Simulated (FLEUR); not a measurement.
# CrSe2: from one collinear state to anisotropy, exchange couplings and spiral energies, part 2 of 2

Aim: the anisotropy, exchange couplings and spiral energies of CrSe2 from single passes in the potential of one collinear state.

FLEUR MaX-R8.1; PBE; all-electron FLAPW, Dirac cores, scalar-relativistic bands.

So far. Step 2 (Self-consistent state): After 23 cycles the largest moment stands at 2.57 μB.

### 5. Cone spirals

Level of this step: PBE; all-electron FLAPW, Dirac cores, scalar-relativistic bands, cone spirals by the force theorem (FLEUR).

A narrow cone is a small rotation, for which the force theorem holds; spirals of any q fit in this cell.

All spins tilt by 20° and precess with wavevector q. The points are the irreducible ones of a 4×4×2 mesh. The k list spirals (kpts.xml, not shown) is a Γ-centred 8×8×4 mesh.

File inp.xml:

```
<?xml version="1.0" encoding="UTF-8" standalone="no"?>
<fleurInput fleurInputVersion="0.39">
   <comment>
      CrSe2
   </comment>
   <calculationSetup>
      <cutoffs Kmax="3.6" Gmax="10.8" GmaxXC="10.8" numbands="0"/>
      <scfLoop itmax="1" minDistance="0.00002" maxIterBroyd="15" imix="Anderson" alpha="0.05" precondParam="0.0" spinf="2.0" sdNocoIR="T"/>
      <coreElectrons ctail="F" frcor="F" kcrel="0" coretail_lmax="0"/>
      <xcFunctional name="pbe" relativisticCorrections="F"/>
      <magnetism jspins="2" l_noco="T" l_ss="T">
         <qss>0.0 0.0 0.0</qss>
         <mtNocoParams l_mperp="F" l_mtNocoPot="F" l_relaxSQA="F" mag_mixing_scheme="0" mix_RelaxWeightOffD="1.0" l_constrained="F" mix_constr="1.0"/>
         <sourceFreeMag l_sourceFree="F" l_scaleMag="F" mag_scale="1.0"/>
      </magnetism>
      <soc l_soc="F" theta="0.0" phi="0.0" spav="F"/>
      <expertModes spex="0" secvar="F"/>
      <geometryOptimization l_f="F" forcealpha="1.0" forcemix="BFGS" epsdisp="0.00001" epsforce="0.00001"/>
      <ldaU l_linMix="F" mixParam="0.05" spinf="1.0"/>
   </calculationSetup>
   <cell>
      <bzIntegration valenceElectrons="46.0" mode="hist" fermiSmearingEnergy="0.00293995">
         <kPointListSelection listName="spirals"/>
         <xi:include xmlns:xi="http://www.w3.org/2001/XInclude" href="kpts.xml"> </xi:include>
      </bzIntegration>
      <xi:include xmlns:xi="http://www.w3.org/2001/XInclude" href="sym.xml"> </xi:include>
      <bulkLattice scale="1.0">
         <bravaisMatrix>
            <row-1>    6.6670781183330181     0.0000000000188973     0.0000000000000000</row-1>
            <row-2>   -3.3335390591665091     5.7738590194852479     0.0000000000000000</row-2>
            <row-3>    0.0000000000000000     0.0000000000000000    10.9094396806507401</row-3>
         </bravaisMatrix>
      </bulkLattice>
   </cell>
   <atomSpecies>
      <species name="Chromium (3.000" element="Cr" atomicNumber="24">
         <mtSphere radius="2.29" gridPoints="757" logIncrement="0.016"/>
         <atomicCutoffs lmax="8" lnonsphr="6"/>
         <electronConfig flipSpins="F">
            <coreConfig>(1s1/2) (2s1/2) (2p1/2) (2p3/2)</coreConfig>
            <valenceConfig>(3s1/2) (3p1/2) (3p3/2) (4s1/2) (3d3/2) (3d5/2)</valenceConfig>
            <stateOccupation state="(4s1/2)" spinUp="0.5" spinDown="0.5"/>
            <stateOccupation state="(3d3/2)" spinUp="1.0" spinDown="1.0"/>
            <stateOccupation state="(3d5/2)" spinUp="3.0" spinDown="0.0"/>
         </electronConfig>
         <energyParameters s="4" p="4" d="3" f="4"/>
         <lo type="SCLO" l="0" n="3" eDeriv="0"/>
         <lo type="SCLO" l="1" n="3" eDeriv="0"/>
      </species>
      <species name="Selenium (Se)" element="Se" atomicNumber="34">
         <mtSphere radius="2.29" gridPoints="757" logIncrement="0.016"/>
         <atomicCutoffs lmax="8" lnonsphr="6"/>
         <electronConfig flipSpins="F">
            <coreConfig>(1s1/2) (2s1/2) (2p1/2) (2p3/2) (3s1/2) (3p1/2) (3p3/2)</coreConfig>
            <valenceConfig>(4s1/2) (3d3/2) (3d5/2) (4p1/2) (4p3/2)</valenceConfig>
            <stateOccupation state="(4p1/2)" spinUp="0.666667" spinDown="0.666667"/>
            <stateOccupation state="(4p3/2)" spinUp="1.333333" spinDown="1.333333"/>
         </electronConfig>
         <energyParameters s="4" p="4" d="3" f="4"/>
      </species>
   </atomSpecies>
   <atomGroups>
      <atomGroup species="Chromium (3.000">
         <relPos label="                   1">.0000000000 .0000000000 .0000000000</relPos>
         <force calculate="T" relaxXYZ="TTT"/>
         <nocoParams  alpha="0.0" beta="0.3490659"/>
      </atomGroup>
      <atomGroup species="Selenium (Se)">
         <relPos label="                   2">-1.000/3.000 1.000/3.000 -.2471489900</relPos>
         <force calculate="T" relaxXYZ="TTT"/>
         <nocoParams  alpha="0.0" beta="0.3490659"/>
      </atomGroup>
      <atomGroup species="Selenium (Se)">
         <relPos label="                   3">1.000/3.000 -1.000/3.000 .2471489900</relPos>
         <force calculate="T" relaxXYZ="TTT"/>
         <nocoParams  alpha="0.0" beta="0.3490659"/>
      </atomGroup>
   </atomGroups>
   <output dos="F" band="F" slice="F">
      <bandDOS minEnergy="-.5*Htr" maxEnergy="0.5*Htr" sigma="0.015" storeEVData="T"/>
      <plotting iplot="0" polar="F">
         <plot TwoD="T" vec1="  1.0  0.0  0.0" vec2="  0.0  1.0  0.0" vec3="  0.0  0.0  1.0" zero="  0.0  0.0  0.0" file="plot"/>
      </plotting>
      <moessbauerParams electricFieldGradient="F" isomerShift="F" coreHyperfine="F" valenceHyperfine="F"/>
   </output>
   <forceTheorem>
      <spinSpiralDispersion>
         <q>0.00000000 0.00000000 0.00000000</q>
         <q>0.00000000 0.00000000 0.50000000</q>
         <q>0.00000000 0.25000000 0.00000000</q>
         <q>0.00000000 0.25000000 0.50000000</q>
         <q>0.00000000 0.50000000 0.00000000</q>
         <q>0.00000000 0.50000000 0.50000000</q>
         <q>0.25000000 0.25000000 0.00000000</q>
         <q>0.25000000 0.25000000 0.50000000</q>
      </spinSpiralDispersion>
   </forceTheorem>
</fleurInput>
```

On the command line:

```sh
OMP_NUM_THREADS=1 mpirun -n 4 fleur_MPI -warn_only > fleur.log
```

The program printed:

```text
[banner, memory and clock lines left out]
Welcome to FLEUR        (www.flapw.de)
      MaX-Release 8.1          (www.max-centre.eu)
 qss = 0 ; not a spin-spiral!
************FLEUR-Warning*****************
Error message: Noco should be used only with LDA
Hint: GGA calculations and l_noco=T can be very error prone due.
Error from PE:0/4
Other PEs with error messages:
     1-Noco should be used only with LDA
     2-Noco should be used only with LDA
     3-Noco should be used only with LDA
*****************************************
************FLEUR-Warning*****************
Error message: Noco should be used only with LDA
Hint: GGA calculations and l_noco=T can be very error prone due.
Error from PE:1/4
Other PEs with error messages:
     2-Noco should be used only with LDA
     3-Noco should be used only with LDA
*****************************************

 ========== k-point set info ==========
 Selected k-point list: spirals
 k-point list type: mesh
 0 x 0 x 0
 Number of k points: 256

 [... set-up left out ...]
 ********************************************************************
 Run finished successfully
 Stop message:
   Forcetheorem:SpinSpiralDispersion
 ********************************************************************

--- out.xml (force theorem) ---
<Forcetheorem_SSDISP qvectors="8" units="Htr">
            <Entry q="1" ev-sum="-42.4622285"/>
            <Entry q="2" ev-sum="-42.4620633"/>
            <Entry q="3" ev-sum="-42.4619190"/>
            <Entry q="4" ev-sum="-42.4618100"/>
            <Entry q="5" ev-sum="-42.4618270"/>
            <Entry q="6" ev-sum="-42.4617797"/>
            <Entry q="7" ev-sum="-42.4617801"/>
            <Entry q="8" ev-sum="-42.4617467"/>
         </Forcetheorem_SSDISP>
```

Run time: 4.2 min. Hardware: 4 MPI ranks of Arm Neoverse V1, shared host; peak memory 0.79 GiB; 17 min of CPU time.

Spiral energies, by row:

| q1 | q2 | q3 | band energy less that at q = 0 (meV a cell) |
| --- | --- | --- | --- |
| 0 | 0 | 0 | 0 |
| 0 | 0 | 0.5 | 4.495 |
| 0 | 0.25 | 0 | 8.422 |
| 0 | 0.25 | 0.5 | 11.39 |
| 0 | 0.5 | 0 | 10.93 |
| 0 | 0.5 | 0.5 | 12.21 |
| 0.25 | 0.25 | 0 | 12.2 |
| 0.25 | 0.25 | 0.5 | 13.11 |

### 6. Spirals along a path, cone 90°

A path through the zone shows where the energy has its minimum.

The k list path (kpts.xml, not shown) is a Γ-centred 8×8×4 mesh.

inp.xml, as its differences from that of step 5:

```diff
@@ -22,3 +22,3 @@
       <bzIntegration valenceElectrons="46.0" mode="hist" fermiSmearingEnergy="0.00293995">
-         <kPointListSelection listName="spirals"/>
+         <kPointListSelection listName="path"/>
          <xi:include xmlns:xi="http://www.w3.org/2001/XInclude" href="kpts.xml"> </xi:include>
@@ -65,3 +65,3 @@
          <force calculate="T" relaxXYZ="TTT"/>
-         <nocoParams  alpha="0.0" beta="0.3490659"/>
+         <nocoParams  alpha="0.0" beta="1.5707963"/>
       </atomGroup>
@@ -70,3 +70,3 @@
          <force calculate="T" relaxXYZ="TTT"/>
-         <nocoParams  alpha="0.0" beta="0.3490659"/>
+         <nocoParams  alpha="0.0" beta="1.5707963"/>
       </atomGroup>
@@ -75,3 +75,3 @@
          <force calculate="T" relaxXYZ="TTT"/>
-         <nocoParams  alpha="0.0" beta="0.3490659"/>
+         <nocoParams  alpha="0.0" beta="1.5707963"/>
       </atomGroup>
@@ -88,9 +88,12 @@
          <q>0.00000000 0.00000000 0.00000000</q>
+         <q>0.25000000 0.00000000 0.00000000</q>
+         <q>0.50000000 0.00000000 0.00000000</q>
+         <q>0.41666667 0.16666667 0.00000000</q>
+         <q>0.33333333 0.33333333 0.00000000</q>
+         <q>0.16666667 0.16666667 0.00000000</q>
+         <q>0.00000000 0.00000000 0.00000000</q>
+         <q>0.00000000 0.00000000 0.25000000</q>
          <q>0.00000000 0.00000000 0.50000000</q>
-         <q>0.00000000 0.25000000 0.00000000</q>
-         <q>0.00000000 0.25000000 0.50000000</q>
-         <q>0.00000000 0.50000000 0.00000000</q>
-         <q>0.00000000 0.50000000 0.50000000</q>
-         <q>0.25000000 0.25000000 0.00000000</q>
-         <q>0.25000000 0.25000000 0.50000000</q>
+         <q>0.25000000 0.00000000 0.50000000</q>
+         <q>0.50000000 0.00000000 0.50000000</q>
       </spinSpiralDispersion>
```

The program printed:

```text
[banner, memory and clock lines left out]
Welcome to FLEUR        (www.flapw.de)
      MaX-Release 8.1          (www.max-centre.eu)
 qss = 0 ; not a spin-spiral!
************FLEUR-Warning*****************
Error message: Noco should be used only with LDA
Hint: GGA calculations and l_noco=T can be very error prone due.
Error from PE:0/4
*****************************************

 ========== k-point set info ==========
 Selected k-point list: path
 k-point list type: mesh
 0 x 0 x 0
 Number of k points: 256

 [... set-up left out ...]
 ********************************************************************
 Run finished successfully
 Stop message:
   Forcetheorem:SpinSpiralDispersion
 ********************************************************************

--- out.xml (force theorem) ---
<Forcetheorem_SSDISP qvectors="11" units="Htr">
            <Entry q="1" ev-sum="-42.4590730"/>
            <Entry q="2" ev-sum="-42.4560425"/>
            <Entry q="3" ev-sum="-42.4551192"/>
            <Entry q="4" ev-sum="-42.4547032"/>
            <Entry q="5" ev-sum="-42.4544358"/>
            <Entry q="6" ev-sum="-42.4554047"/>
            <Entry q="7" ev-sum="-42.4590730"/>
            <Entry q="8" ev-sum="-42.4585515"/>
            <Entry q="9" ev-sum="-42.4578330"/>
            <Entry q="10" ev-sum="-42.4547721"/>
            <Entry q="11" ev-sum="-42.4546305"/>
         </Forcetheorem_SSDISP>
```

The job ended after 5.8 min (4 MPI ranks; peak memory 0.79 GiB).

### 7. Spiral dispersion

Wavevectors, in fractions of the reciprocal vectors: (0, 0, 0); (0.25, 0, 0); (0.5, 0, 0); (0.417, 0.167, 0); (0.333, 0.333, 0); (0.167, 0.167, 0); (0, 0, 0); (0, 0, 0.25); (0, 0, 0.5); (0.25, 0, 0.5); (0.5, 0, 0.5). Straight legs join the named points.

The energy less that at q = 0, over sin^2 of the cone, cone 90 degrees by path:

| path (Å⁻¹) | energy less that at q = 0, over sin^2 of the cone, cone 90 degrees (meV a magnetic atom) |
| --- | --- |
| 0.00 | 0 |
| 0.51 | 82.5 |
| 1.03 | 108 |
| 1.33 | 119 |
| 1.62 | 126 |
| 2.22 | 99.8 |
| 2.81 | 0 |
| 3.08 | 14.2 |
| 3.35 | 33.7 |
| 3.87 | 117 |
| 4.38 | 121 |

### 8. Summary of results

* reference state: ferromagnetic, with opposed induced moments
* largest sphere moment: 2.57 μB
* easy direction of those tried: [001]
* energy along [100] less [001], force theorem: 0.360 meV a primitive cell
* lowest spiral on the path: (0, 0, 0), 0 meV a magnetic atom

**Reading.** By the force theorem the moments prefer [001]; shape anisotropy is not in it. The difference for the second direction goes from 0.36 meV (mesh 12×12×6, 72 states after the program raised numbands, 7.6 min of CPU time) to 0.36 meV (mesh 12×12×6, 130 states, 13 min). The q mesh is too coarse to tell pairs from their periodic images, so no couplings or temperatures are given. No spiral on the path lies under the state at q = 0. The force theorem is less sure for large cones, and points off the k mesh carry noise, which the division by sin² enlarges for narrow cones. The state was typed, and no other order was converged beside it, so it need not be the ground state. With a GGA the program warns that turned spins are meant for the LDA, so these energies are in some doubt.

[Logs and program files are shortened in this print: banners, set-up blocks, solver, clock and traceback lines can be left out without a mark of their own.]

[Logs are printed without paths, hosts, clocks, repeated set-up lines and the standing remarks that a program may print on its own settings, such as how far it seeks lower states.]

[Hosts, paths, dates, database ids (printed as entryN), source tags and the programs' standing remarks are cut or masked in the printed files.]

[Where a cell is said to come from a database of computed structures, the database is the Materials Project.]
